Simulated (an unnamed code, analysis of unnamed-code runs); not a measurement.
# Formation energy and levels of the substitutional impurity C_N in AlN (P6_3mc)

Aim: at which Fermi levels does C_N in AlN (P6_3mc) change its charge? The model is a cell of 72 host atoms with 1 N taken out and 1 C put in.

Calculated with the unnamed code; place-levels on LDA runs: charge-transition levels and formation energies with image-charge correction and potential alignment at the atomic sites.

### 1. The structure

The cell holds 72 atoms: 36 Al, 35 N and 1 C. Cell: a = 9.266 Å, b = 9.266 Å, c = 9.887 Å, α = 90.0°, β = 90.0°, γ = 120.0°. It derives from AlN (space group P6_3mc). Nearest the centre at fractional (0.222, 0.444, 0.439): C12 at 0.00 Å, Al34 at 1.88 Å, Al2 at 1.88 Å, Al10 at 1.88 Å, Al9 at 1.89 Å, N35 at 3.05 Å, N3 at 3.05 Å, N39 at 3.05 Å.

Coordinates:

```xyz
72
Lattice="9.2663 0.0000 0.0000 -4.6332 8.0249 0.0000 0.0000 0.0000 9.8865" Properties=species:S:1:pos:R:3 pbc="T T T"
Al    1.5444    0.8917    2.4568
Al    0.0000    1.7833    4.9285
N     0.0000    1.7833    1.8735
N     1.5444    0.8917    4.3451
Al    1.5444    0.8917    7.4001
Al    0.0000    1.7833    9.8718
N     0.0000    1.7833    6.8167
N     1.5444    0.8917    9.2884
Al    0.0000    3.5666    2.4568
Al   -1.5444    4.4583    4.9285
N    -1.5444    4.4583    1.8735
C     0.0000    3.5666    4.3451
Al    0.0000    3.5666    7.4001
Al   -1.5444    4.4583    9.8718
N    -1.5444    4.4583    6.8167
N     0.0000    3.5666    9.2884
Al   -1.5444    6.2416    2.4568
Al   -3.0888    7.1332    4.9285
N    -3.0888    7.1332    1.8735
N    -1.5444    6.2416    4.3451
Al   -1.5444    6.2416    7.4001
Al   -3.0888    7.1332    9.8718
N    -3.0888    7.1332    6.8167
N    -1.5444    6.2416    9.2884
Al    4.6332    0.8917    2.4568
Al    3.0888    1.7833    4.9285
N     3.0888    1.7833    1.8735
N     4.6332    0.8917    4.3451
Al    4.6332    0.8917    7.4001
Al    3.0888    1.7833    9.8718
N     3.0888    1.7833    6.8167
N     4.6332    0.8917    9.2884
Al    3.0888    3.5666    2.4568
Al    1.5444    4.4583    4.9285
N     1.5444    4.4583    1.8735
N     3.0888    3.5666    4.3451
Al    3.0888    3.5666    7.4001
Al    1.5444    4.4583    9.8718
N     1.5444    4.4583    6.8167
N     3.0888    3.5666    9.2884
Al    1.5444    6.2416    2.4568
Al    0.0000    7.1332    4.9285
N     0.0000    7.1332    1.8735
N     1.5444    6.2416    4.3451
Al    1.5444    6.2416    7.4001
Al    0.0000    7.1332    9.8718
N     0.0000    7.1332    6.8167
N     1.5444    6.2416    9.2884
Al    7.7219    0.8917    2.4568
Al    6.1775    1.7833    4.9285
N     6.1775    1.7833    1.8735
N     7.7219    0.8917    4.3451
Al    7.7219    0.8917    7.4001
Al    6.1775    1.7833    9.8718
N     6.1775    1.7833    6.8167
N     7.7219    0.8917    9.2884
Al    6.1775    3.5666    2.4568
Al    4.6332    4.4583    4.9285
N     4.6332    4.4583    1.8735
N     6.1775    3.5666    4.3451
Al    6.1775    3.5666    7.4001
Al    4.6332    4.4583    9.8718
N     4.6332    4.4583    6.8167
N     6.1775    3.5666    9.2884
Al    4.6332    6.2416    2.4568
Al    3.0888    7.1332    4.9285
N     3.0888    7.1332    1.8735
N     4.6332    6.2416    4.3451
Al    4.6332    6.2416    7.4001
Al    3.0888    7.1332    9.8718
N     3.0888    7.1332    6.8167
N     4.6332    6.2416    9.2884
```

Known beforehand: the electronic dielectric constant, (4.50, 4.50, 4.73), and the static one, (8.21, 8.21, 9.77), from a response run on this crystal (DFPT, PBEsol) at that run's own cell.

The cell's shortest repeat is 9.3 Å.

### 2. What was run first

A transition level is the Fermi level at which two charge states cost the same, so each charge needs its own total energy, at its own relaxed structure.

Random displacements of about 0.05 Å break the site symmetry at the start, so that the relaxation can reach a distorted minimum if there is one. Forces are taken at the zone centre alone. The cell holds 1 electron more than the neutral one, with a uniform background that keeps it neutral on the whole.

One state's input; the others differ in charge, spin, start and seed, and in occupations where the table says so.

The input, qm1.relax_smeared/input.yaml:

```yaml
crystal:
  lattice:
    - [3.08877114, 0.0, 0.0]
    - [-1.54438557, 2.67495427, 0.0]
    - [0.0, 0.0, 4.94327145]
  atoms:
    - { symbol: Al, position: [0.66666667, 0.33333333, 0.49700755] }
    - { symbol: Al, position: [0.33333333, 0.66666667, 0.99700755] }
    - { symbol: "N", position: [0.33333333, 0.66666667, 0.37899245] }
    - { symbol: "N", position: [0.66666667, 0.33333333, 0.87899245] }
  supercell: [3, 3, 2]
  defects: [{ substitution: { at: 11, symbol: C } }]
total_charge: -1
basis:
  ecutwfc: 420
  xc_grid: 2
hamiltonian:
  xc: lda
kpoints:
  mp_grid: { grid: [1, 1, 1] }
scf:
  occupations: { method: fermi_dirac, width: 0.01 }
  max_iter: 80
output:
  forces: true
  charged_corrections: { epsilon: [4.5, 4.5, 4.73], static_epsilon: [8.21, 8.21, 9.77] }
relax:
  f_tol: 0.01
  max_steps: 80
  random_displacement: { amplitude: 0.05, seed: 8 }
checkpoint:
  write: "../qm1.relax_smeared.run"
  compress: false
  write_wavefunctions: true
  write_every: 100000
```

Started as:

```console
> dft run input.yaml --threads 4 --pin off --max-ram 7536MiB --backend cpu --events-out ev --progress --plain --runs-dir out
```

The run of this state that the levels use, under LDA:

The input, qm1.point/input.yaml:

```yaml
crystal:
  checkpoint: "../qm1.relax_smeared.run"
  host: checkpoint
total_charge: -1
basis:
  ecutwfc: 420
  xc_grid: 2
hamiltonian:
  xc: lda
kpoints:
  mp_grid: { grid: [1, 1, 1] }
scf:
  occupations: { method: fermi_dirac, width: 0.01 }
  max_iter: 80
output:
  forces: true
  eigenvalues: true
  charged_corrections:
    epsilon: [4.5, 4.5, 4.73]
    static_epsilon: [8.21, 8.21, 9.77]
    defect_position: [0.222222, 0.444444, 0.4395]
  eigenstates: { localisation: true }
  populations: true
  band_densities: [{ bands: [v1, v1] }, { bands: [c1, c1] }]
  write_density: true
  write_potential: true
  volumetric_format: npy
  elf: true
checkpoint:
  write: "../qm1.point.run"
  compress: false
  write_wavefunctions: false
  write_every: 100000
```

Relaxations under LDA at the zone centre alone; times on 4 threads of Intel Xeon 6975P-C (Granite Rapids), shared host:

```csv
charge,moment (μB),occupations,outcome,steps,largest displacement against the far atoms (Å),time
0,1,fermi-dirac,converged,11,0.08,34 s
−1,0,fermi-dirac,converged,5,0.08,7.7 s
```

Single points under LDA at the zone centre alone; times on 4 threads of Intel Xeon 6975P-C (Granite Rapids), shared host:

```csv
charge,moment (μB),occupations,outcome,time
0,1,fermi-dirac,converged,11 s
−1,0,fermi-dirac,converged,2.9 s
```

Distances (Å) from C12 to the nearest atoms after relaxation with LDA:

```
charge  moment (μB)       1.       2.       3.       4.       5.      6.
    −1            0  Al 1.87  Al 1.87  Al 1.87  Al 1.90  Al 2.94  N 3.07
     0            1  Al 1.92  Al 1.92  Al 1.94  Al 1.95  Al 3.03  N 3.04
```

### 3. Levels against the band edges, LDA

A charged cell interacts with its images and the background, and its potential has another zero than the host's. place-levels removes the first by a point-charge model, screened by the static dielectric constant since the ions have relaxed around the charge, and the second by comparing potentials at atoms far from the defect.

The host is a run of the defect-free crystal in the same cutoffs, grids and k-points, so that basis and sampling errors cancel in part in the differences. Its band edges come from a run of the primitive cell that searches the zone for them. The host is run in a cell of 36 atoms on a matching mesh. Chemical potentials are energies per atom of N (N2 molecule) and C (diamond), run with the same functional and cutoff. Carbon is taken as diamond, which semilocal functionals can put about 0.1 eV an atom over graphite.

The input, levels.point.yaml:

```yaml
host:
  run: host.point.run
  levels_from: { run: edges.point.run }
states: [q0_M1.point.run, qm1.point.run]
geometry_from:
  q0_M1.point.run: q0_M1.relax_smeared.run
  qm1.point.run: qm1.relax_smeared.run
  host.point.run: host.relax.run
chemical_potentials:
  "N":
    energy: -373.57575
    dataset: "<sha256 of the dataset>"
  C:
    energy: -242.992617
    dataset: <sha256 of the dataset>
epsilon: [4.5, 4.5, 4.73]
static_epsilon: [8.21, 8.21, 9.77]
vertical:
  - { from: qm1.point.run, to: qm1.point_neutral.run }
```

Started as:

```console
> dft place-levels levels.point.yaml -- --threads 4 --pin off --max-ram 7536MiB
```

Numbers of over 12 decimals in the logs are rounded to 6 here.

What it wrote:

```text
[... repeated set-up lines and file paths are left out, and long positions are rounded to six places ...]
(0/-1) 1.010 eV above the valence edge, 3.389 eV under the conduction edge
formation energy of charge 0: +5.574 eV with the Fermi level at the valence edge
formation energy of charge -1: +6.583 eV with the Fermi level at the valence edge
vertical -1 to 0: no energy, since no alignment is typed
  the change from vertical[0].from (qm1.point.run) to vertical[0].to (qm1.point_neutral.run): by its potential at epsilon [4.5, 4.5, 4.73] it stands at 0.211 0.455 0.445, with an rms radius of about 2.7 Å (1.4 1.4 1.7 Å across the planes of the cell's [...]
  edges by lda of host.levels_from (edges.point.run), its mesh sampled to repeats of 29.66 Å (the valence edge -0.053 eV and the conduction edge -0.029 eV from those of the host's own run), gap 4.399 eV; the host is sampled to repeats of 9.27 Å
  the defect's cells are sampled to repeats of 9.27 Å, like sampling
  charge 0: +0.000 eV for its dipole among its images, +0.004 omitted
  charge -1: -31887.1976 eV with its correction of +0.253 eV, at epsilon [8.21, 8.21, 9.77], aligned at sites: +0.0089 eV, mean over 33 atomic sites at or beyond 4.63 Å from the host's site at [0.2222, 0.4444, 0.4398] by the defect at [0.2222, 0.4444, [...]
  of states[0] (q0_M1.point.run): its only k-point is the zone centre, where a defect's energies can be off by tenths of an eV or more: see "From the zone centre to a mesh" in the quickstart; [...]
  of states[1] (qm1.point.run): it parts from the run at its places by a charge that spreads by about 1.4 Å along one vector (1.4 Å or more is wide), by its potential at epsilon [4.5, 4.5, 4.73], taken for that of held ions (one typed too small widens it), [...]
  of vertical[0].from (qm1.point.run): its only k-point is the zone centre, where a defect's energies can be off by tenths of an eV or more: see "From the zone centre to a mesh" in the quickstart; [...]
  vertical[0].to (qm1.point_neutral.run): levels filled in part (TS 0.018 eV): its energy is of no whole electron's
  of vertical[0].to (qm1.point_neutral.run): its only k-point is the zone centre, where a defect's energies can be off by tenths of an eV or more: see "From the zone centre to a mesh" in the quickstart
```

It took 0.16 s on 4 threads of Intel Xeon 6975P-C (Granite Rapids), shared host.

Levels between the charges placed, in eV above the valence top:

```csv
,gap (eV),(0/−1)
LDA,4.40,1.01
```

Corrections by state:

```
charge  moment (μB)  image terms and alignment (eV)  band filling (eV)                               ε used  over the lowest of its charge, as the program ranks them, band filling apart (eV)
     0          1.0                           0.000                  -                                    -                                                                              0.000
    −1          0.0                           0.253                  -  principal values (8.21, 8.21, 9.77)                                                                              0.000
```

The charged structures listed were also run neutral, and place-levels reads from each pair, by the potential or the spins, how wide the charge is by which they differ; that can be the carrier of either run.

```csv
charge,rms radius (Å),spread where it is widest against the cell (Å),wide from (Å),reading
−1,2.7,1.44,1.39,wide
```

The neutral runs of these pairs need not share the spin of the lowest neutral state, and very wide values only mean spread over the cell.

From the program's caveats on the states, each cut to its opening words:

- charge 0 (1 μB), −1: its only k-point is the zone centre, where a defect's energies can be off by tenths of an eV or more
- charge 0 (1 μB): it set out from the moments of a save, which an earlier run chose
- charge −1: it parts from the run at its places by a charge that spreads by about 1.4 Å along one vector (1.4 Å or more is wide), by its potential at epsilon [4.5, 4.5, [...]

The host's formation energy from the elements is -1.699 eV per atom; it sets how far the chemical potentials can move.

Limit set by the element alone; other compounds of these elements are not counted. Chemical potentials from the elements' reference states: Al 0.00 eV, N -3.40 eV, C 0.00 eV. Formation energies (Al-rich), with the Fermi level at the valence top and at the conduction bottom (gap 4.40 eV):

| charge | at valence top (eV) | at conduction bottom (eV) | correction included (eV) |
| --- | --- | --- | --- |
| 0 | 2.18 | 2.18 | 0.00 |
| −1 | 3.19 | -1.21 | 0.25 |

(Fermi level (eV), lowest formation energy (eV)): (0.00, 2.18), (0.40, 2.18), (0.80, 2.18), (1.20, 1.99), (1.60, 1.59), (2.00, 1.19), (2.40, 0.78), (2.80, 0.39), (3.20, -0.01), (3.60, -0.41), (4.00, -0.81), (4.40, -1.21)

Limit set by the element alone; other compounds of these elements are not counted. Chemical potentials from the elements' reference states: N 0.00 eV, Al -3.40 eV, C 0.00 eV. Formation energies (N-rich), with the Fermi level at the valence top and at the conduction bottom (gap 4.40 eV):

```
charge  at valence top (eV)  at conduction bottom (eV)  correction included (eV)
     0                 5.57                       5.57                      0.00
    −1                 6.58                       2.18                      0.25
```

Fermi level (eV), lowest formation energy (eV) and a bar from the least value:
```
     0.00       5.57 ##############################
     0.40       5.57 ##############################
     0.80       5.57 ##############################
     1.20       5.38 ############################
     1.60       4.99 #########################
     2.00       4.59 #####################
     2.40       4.18 ##################
     2.80       3.78 ##############
     3.20       3.38 ###########
     3.60       2.98 #######
     4.00       2.58 ####
     4.40       2.18
```

### 4. What came out

| Property | Result |
| --- | --- |
| gap of the host | 4.40 eV (LDA) |
| level (0/minus 1) | 1.01 eV above the valence top |
| lowest of the charges placed, just above the valence top (0.02 eV) | 0 |
| lowest of the charges placed, just below the conduction bottom (0.02 eV) | −1 |
| lowest formation energy at mid-gap of the charges run, Al-rich | 0.99 eV |
| lowest formation energy at mid-gap of the charges run, N-rich | 4.38 eV |

**Reading.** Of the charges placed (−1 and 0), the lowest changes at 1.01 eV (0/−1) above the valence top, in a gap of 4.40 eV. Charges above 0 and below −1 were not placed, so these runs say nothing of levels that involve them. States placed: 0 at 1 μB; −1 at 0 μB. Other spin states or structures, where not listed, weren't placed. C is taken at its element; compounds, which aren't counted here, bound the chemical potentials and would shift these formation energies. At these k-points the host's energy lies 0.047 eV an atom over its dense-mesh value, so formation energies, which change the electron count of bands, can be off by tenths of an eV. What this leaves open: sampling at the zone centre alone can move energies of charged and open-shell states by tenths of an eV or more in cells of this size; LDA makes the gap too small and tends to spread out bound carriers; where a gas molecule sets a chemical potential or the host's formation energy, its binding is uncorrected.

[Logs are printed without paths, hosts, clocks, repeated set-up lines and the standing remarks that a program may print on its own settings, such as how far it seeks lower states.]

[Hosts, paths, dates, database ids (printed as entryN), source tags and the programs' standing remarks are cut or masked in the printed files.]

[Where a table of states has a column of steps, it counts the stored structures, which are thinned; the runs took as many ionic steps or more.]

[A defect's name tells the site on which it was built; relaxed atoms can leave that site.]

[For some hosts the program warned that the k-mesh of the response run may be too coarse for force constants and the static dielectric constant; such warnings are not shown here.]
